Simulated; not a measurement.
# O_P (−1) in a 54-atom cell of BP (F-43m), part 2 of 2

Aim: the structure, spin and electronic states of O_P in BP (F-43m) with charge −1. The model is a cell of 54 host atoms with 1 P taken out and 1 O put in.

Plane-wave PAW DFT, r2SCAN; relaxation and single points of a defect supercell at fixed charge in a uniform background.

So far: The structure; Relaxing the atoms, r2SCAN.

### Step 3. Single point on the relaxed structure

Level of this step: plane-wave PAW DFT, r2SCAN; single point of a charged defect supercell on the structure relaxed with r2SCAN; PAW set soft_1.

This run also reports how far each state near the gap is spread.

qm1.point/input.yaml

```yaml
crystal:
  checkpoint: "../qm1.relax.run"
  host: checkpoint
total_charge: -1
basis:
  ecutwfc: 500
  xc_grid: 2
hamiltonian:
  xc: r2scan
  pseudopotentials: { kind: paw, paw: { folder: soft_1 } }
kpoints:
  mp_grid: { grid: [2, 2, 2], shift: [0.5, 0.5, 0.5] }
scf:
  occupations: { method: fixed }
  max_iter: 100
output:
  forces: true
  eigenvalues: true
  charged_corrections:
    epsilon: 9.31
    static_epsilon: 9.42
    defect_position: [0.25, 0.583333, 0.583333]
  eigenstates: { localisation: true }
  populations: true
  band_densities: [{ bands: [v1, v1] }, { bands: [c1, c1] }]
  write_density: true
  write_potential: true
  volumetric_format: npy
checkpoint:
  read: "../qm1.relax.run"
  write: "../qm1.point.run"
  compress: false
  write_wavefunctions: false
  write_every: 100000
```

Run with:

```
> dft run input.yaml --threads 4 --pin off --max-ram 7536MiB --backend cpu --events-out ev --progress --plain --runs-dir out
```

Numbers of over 12 decimals in the logs are rounded to 6 here.

Output:

```text
[...]
crystal.checkpoint: the structure is that of <dir>, a `relax` run, at its step 7: its result, under r2scan at a charge of -1 e; 54 atoms read, 0 with a starting moment; crystal.structure_sha256 for this input is
[...]
Crystal: 54 atoms, lattice volume = 630.129 Å³
Basis set: ecut = 500 eV, 16049 PW (Γ), exchange–correlation on 144×144×144 points (8 copies of the dense FFT grid, shifted against one another)
Bands: 163, of which v1, the nominal top of the filled ones, is band 109 counted from 1 (108 counted from 0)
Symmetry: 1 space group operations
[...]
k-points: 4 of 8 (time reversal used)
[...]
SCF iter   1: F=—  HF=-24545.734840 eV  |F-HF|=—  |Δ(HF+E_count)|=         —  Δρ=8.94e-7  dr2=4.33e-9  dr2_τ=2.94e-10  ethr=6.29e-12  ⟨swp⟩=3.0  Hψ=1540  notcnv=0
[...]
SCF iter   2: F=-24545.734840 eV  HF=-24545.734840 eV  |F-HF|=1.08e-9  |Δ(HF+E_count)|=   1.73e-9  Δρ=5.51e-7  dr2=1.71e-9  dr2_τ=3.54e-11  ethr=1.99e-12  ⟨swp⟩=8.0  Hψ=2926  notcnv=0
SCF 1 converged in 2 iterations: F = -24545.734840 eV  dr2 = 1.71e-9
[...]
SCF converged after 2 iterations
Free energy (F): -24545.734840 eV
[...]
Internal energy: -24545.734840 eV  (E = F + TS)
E sigma→0 (E₀):  -24545.734840 eV
Fermi energy:    10.250070 eV
[...]
--- Forces (eV/Å), atoms counted from 1 ---
  atom   1  B     -0.00141394     0.00101172     0.00341418
  atom   2  P     -0.00608207     0.00460487     0.00033326
  [... 3 atoms left out ...]
  atom   6  P      0.00295931     0.00323706    -0.00743487
  [... 3 atoms left out ...]
  atom  10  O      0.00602719     0.00417966     0.00987500
  [... 3 atoms left out ...]
  atom  14  P     -0.00693888    -0.01056726     0.00348779
  [... 2 atoms left out ...]
  atom  17  B     -0.00653846     0.00276247     0.00663079
  [... 4 atoms left out ...]
  atom  22  P     -0.00699471     0.00169042     0.00139385
  [... 3 atoms left out ...]
  atom  26  P     -0.01052535    -0.00018187    -0.00016294
  [... 2 atoms left out ...]
  atom  29  B      0.00050310    -0.00458998     0.00785555
  [... 3 atoms left out ...]
  atom  33  B      0.01170532     0.00928169    -0.00669650
  [... 1 atom left out ...]
  atom  35  B     -0.00652999    -0.00479736    -0.01575154
  [... 16 atoms left out ...]
  atom  52  P      0.00393154    -0.00501576     0.00284724
  [... 2 atoms left out ...]
  max |Σ_I F_I| component: 3.03e-3 eV/Å
--- Charged-cell corrections in eV (Makov–Payne, q = -1.000 e, ε = 9.310 of the electrons, 9.420 with the ions) ---
[...]
E_corr1          = +0.260537  (monopole, q²α_M/2εL)
  F Makov-Payne    = n/a  (the rows are of the electrons' constant alone; dft place-levels tells what screens the charge)
[...]
--- Band table (eV) ---
[...]
[... further k-points left out ...]
--- Löwdin populations: 54 sites ---
  site symbol       q [e]
     0      B      3.6420
     1      P      4.3126
  [... 3 atoms left out ...]
     5      P      4.3566
  [... 3 atoms left out ...]
     9      O      6.3722
  [... 3 atoms left out ...]
    13      P      4.3566
  [... 2 atoms left out ...]
    16      B      3.2902
  [... 4 atoms left out ...]
    21      P      4.3568
  [... 3 atoms left out ...]
    25      P      4.3562
  [... 2 atoms left out ...]
    28      B      3.2898
  [... 3 atoms left out ...]
    32      B      3.2910
  [... 1 atom left out ...]
    34      B      3.7457
  [... 16 atoms left out ...]
    51      P      4.3565
  [... 2 atoms left out ...]
  spilling = 0.008724 (of n_electrons = 218.000000)
--- Band densities, each state counted as filled ---
  window                                       electrons  max residual (eV)  cut levels
  bands: [v1, v1]                               2.000000             3.5e-9           0
  bands: [c1, c1]                               2.000000             1.4e-5           0
```

Run time: 27 s. Hardware: 4 threads of Arm Neoverse V1, shared host; peak memory 2.6 GiB; 1.7 min of CPU time.

From eigenstates.tsv, first k-point; energies on the run's zero. The participation number counts the atoms that a state is spread over, of 54; bands count from 0.

| spin | band | energy (eV) | occupation | participation | largest share on | share |
| --- | --- | --- | --- | --- | --- | --- |
| both | 103 | 7.787 | 2.00 | 48.2 | B35 | 0.03 |
| both | 104 | 7.788 | 2.00 | 48.2 | B35 | 0.03 |
| both | 105 | 8.013 | 2.00 | 50.3 | O10 | 0.04 |
| both | 106 | 8.685 | 2.00 | 50.2 | B25 | 0.03 |
| both | 107 | 8.686 | 2.00 | 50.2 | B47 | 0.03 |
| both | 108 | 9.817 | 2.00 | 13.8 | B35 | 0.22 |
| both | 109 | 10.854 | 0.00 | 34.8 | B35 | 0.11 |
| both | 110 | 10.873 | 0.00 | 52.9 | P20 | 0.02 |
| both | 111 | 10.874 | 0.00 | 52.9 | P42 | 0.02 |
| both | 112 | 11.197 | 0.00 | 43.6 | B35 | 0.05 |
| both | 113 | 11.238 | 0.00 | 49.4 | P42 | 0.03 |

Under r2SCAN at the first k-point of a 2×2×2 shifted mesh, the highest filled state is spread over 14 of 54 atoms, and the lowest empty one, 1.04 eV above it, is spread over 35 of 54 atoms.

Valence electrons by atom (Löwdin), nearest atoms first, with the excess over far atoms of the same element, which can also hold differences between inequivalent host sites (the log counts sites from 0):

| atom | distance from the centre (Å) | electrons | excess |
| --- | --- | --- | --- |
| O10 | 0.44 | 6.372 | - |
| B33 | 1.78 | 3.291 | -0.350 |
| B29 | 1.78 | 3.290 | -0.351 |
| B17 | 1.78 | 3.290 | -0.351 |
| B35 | 2.21 | 3.746 | 0.105 |
| P26 | 3.13 | 4.356 | 0.040 |
| P14 | 3.13 | 4.357 | 0.040 |
| P22 | 3.13 | 4.357 | 0.040 |

Smooth density of the highest filled band in the ac plane at fractional y = 0.583, through the centre, with atoms of P and O within 0.45 Å of it.

Ten steps, logarithmic in the rise over the least value, from '_' (0.00 Å⁻³) to '@' (0.21 Å⁻³), each cell a mean:
```
..::------..--++++++==--..______................______
____..........::--::::......________________....______
..______..::::..::::..______________________..::::____
..::::::--====--::====--::______..__________..::--::__
..::----==++++++==--======::____....______....::::::__
..------==++**##**++--==++==::__::::..__........::::..
::--------==++##%%%%++--====--__--====::..::::::......
--====::..::--**%%%%%%++--====..--++++==::::----::..::
--====::--**++--**##%%##++::--::--++**++==::----::..::
======::--%%@@##--++####**++--..::++++++==::::::..__--
----------**@@@@++::++++++++==....::--==--::......__::
..::--------++**++..--======--..::::........____....__
__....::::--::::::::--------::__..--::..__________....
..____..::----======------::..__..------..__________..
::..____..--========----::::..__..--==--::..________..
......____::--==----::........____::----::..__________
__..........::::::::::....________........____________
______......____......::::::::________________________
__________....::::::::::::::::::....__________..______
____________..::----::::....::..........______________
....______....::::::::......______..::::..____________
::::..____::------::....__________..::::::..________..
------..__::==++++==::____________..::--::::..______..
--====--....==++****==::________....::::::::::..____..
```
Columns run along a (9.6 Å), rows up along c (9.6 Å). Atoms in or near the plane, at fractional coordinates: P at (0.25, 0.25), O at (0.23, 0.57), P at (0.25, 0.92), P at (0.58, 0.26), P at (0.58, 0.59), P at (0.58, 0.92), P at (0.92, 0.25), P at (0.92, 0.58), P at (0.92, 0.91).

Smooth density of the lowest empty band in the ac plane at fractional y = 0.583, through the centre, with atoms of P and O within 0.45 Å of it.

Values in units of 1e-2 Å⁻³, 13 rows by 16 columns, each cell a mean:
```
0.2 0.2 0.2 0.4 0.6 0.4 0.1 0.2 0.3 0.1 0.1 0.2 0.3 0.4 0.2 0.1
0.4 0.2 0.2 0.5 0.3 0.4 0.3 0.3 0.6 0.4 0.2 0.2 0.2 0.5 0.6 0.2
0.6 0.4 0.1 0.4 0.9 0.5 0.4 0.5 0.4 0.3 0.1 0.3 0.3 0.3 0.3 0.2
0.8 1.0 0.3 0.2 1.4 2.6 0.9 0.4 0.4 0.2 0.2 0.2 0.3 0.4 0.2 0.2
0.4 0.6 0.2 0.2 0.6 2.0 2.3 0.8 0.3 0.3 0.7 0.6 0.2 0.4 0.3 0.2
0.3 0.1 0.3 1.4 0.6 0.3 0.6 0.7 0.5 0.3 0.8 0.9 0.6 0.7 0.5 0.2
0.3 0.2 0.2 0.5 0.2 0.2 0.2 0.1 0.2 0.3 0.2 0.4 0.4 0.5 0.5 0.2
0.4 0.4 0.3 0.2 0.3 0.9 1.0 0.5 0.2 0.2 0.2 0.2 0.3 0.3 0.2 0.1
0.2 0.3 0.3 0.3 0.3 0.4 0.6 0.5 0.4 0.2 0.1 0.2 0.2 0.3 0.2 0.1
0.1 0.1 0.3 0.4 0.2 0.2 0.1 0.2 0.4 0.1 0.2 0.1 0.2 0.3 0.2 0.1
0.3 0.3 0.4 0.8 0.5 0.4 0.3 0.3 0.5 0.5 0.4 0.4 0.3 0.3 0.4 0.2
0.2 0.3 0.4 0.6 0.4 0.2 0.3 0.3 0.3 0.2 0.5 0.8 0.5 0.3 0.2 0.1
0.2 0.2 0.3 0.8 0.9 0.5 0.2 0.2 0.3 0.2 0.3 0.9 0.8 0.5 0.2 0.1
```
Columns run along a (9.6 Å), rows up along c (9.6 Å). Atoms in or near the plane, at fractional coordinates: P at (0.25, 0.25), O at (0.23, 0.57), P at (0.25, 0.92), P at (0.58, 0.26), P at (0.58, 0.59), P at (0.58, 0.92), P at (0.92, 0.25), P at (0.92, 0.58), P at (0.92, 0.91).

Valence density in the ac plane at fractional y = 0.583, through the centre, with atoms of P and O within 0.45 Å of it. It is the smooth field of the valence electrons, not physical close to the nuclei.

Ten steps, logarithmic in the rise over the least value, from '0' (0.1 e/Å³) to '9' (6.7 e/Å³), each cell a mean:
```
444454455444454455444455455
543444224433444225433344335
432234434432234434432234424
432113455432113455431013455
532001345542101345432001345
442100134443211234442111234
443210023444333334443333334
444333212334454444444444444
544566531234454455444455455
543579973112344234433454235
432369986200234434432234434
432136886310013455431013455
432013565320001345431001345
432112344432111234432111234
443333344444333334443333334
444444455444454444444444444
444554455444554355444454455
433454234433344135433454235
432234434432234434432234334
431113455431013455431013455
431001345431001344431001345
432111234432111234432111234
443333334443333334443322334
444444444444444444444444444
```
Columns run along a (9.6 Å), rows up along c (9.6 Å). Atoms in or near the plane, at fractional coordinates: P at (0.25, 0.25), O at (0.23, 0.57), P at (0.25, 0.92), P at (0.58, 0.26), P at (0.58, 0.59), P at (0.58, 0.92), P at (0.92, 0.25), P at (0.92, 0.58), P at (0.92, 0.91).

From the caveats of place-levels on the r2SCAN run of this state at a 2×2×2 shifted mesh, each cut to its opening words:

- charge −1: its alignment with the host at atomic sites is doubtful: the mean over the far sites moves by -0.0577 eV from their farther parts to their nearer, more than [...]

### Step 4. Results

```json
{
 "charge": "−1",
 "total moment": "none, the run has no spin polarisation",
 "energy over the lowest state of this charge, uncorrected": "0.22 eV",
 "energy gained in the first finished relaxation of this state as set up": "2.20 eV, from the randomly displaced start",
 "largest displacement from the ideal sites": "0.45 Å",
 "neighbours of O10": "B 1.66, B 1.66, B 1.67, B 2.65, P 2.84, P 2.84, P 2.84 Å",
 "move of O10 off its site": "0.45 Å",
 "highest filled state at the first k-point": "spread over 14 of 54 atoms",
 "lowest empty state at the first k-point": "1.04 eV above it, spread over 35 of 54 atoms"
}
```

What this shows: At charge −1 the cell relaxes by 2.20 eV from its start (a figure that depends in part on that start) in its first finished relaxation; after the last one (r2SCAN) atoms stand up to 0.45 Å from the ideal sites; at the first k-point the highest filled state is spread over 14 of 54 atoms and the lowest empty one lies 1.04 eV above it. place-levels (r2SCAN) holds charge −1 at 2 μB (lowest) and 0 μB (0.19 eV over the lowest), and puts (0/−1) at 1.39 eV above the valence top, with a gap of 1.41 eV. Another run of this charge, with another spin or start, lies 0.22 eV lower under r2SCAN at a 2×2×2 shifted mesh, so this is not the ground state. The energy fell by 2.200 eV from the randomly displaced start; against the sites as typed, O10 ends farthest off, by 0.45 Å, once the mean shift is taken out. Keep in mind: r2SCAN makes the gap too small and tends to spread out bound carriers.

[Logs are printed without paths, hosts, clocks, repeated set-up lines and the standing remarks that a program may print on its own settings, such as how far it seeks lower states.]

[Hosts, paths, dates, database ids (printed as entryN), source tags and the programs' standing remarks are cut or masked in the printed files.]

[A defect's name tells the site on which it was built; relaxed atoms can leave that site.]

[For some hosts the program warned that the k-mesh of the response run may be too coarse for force constants and the static dielectric constant; such warnings are not shown here.]
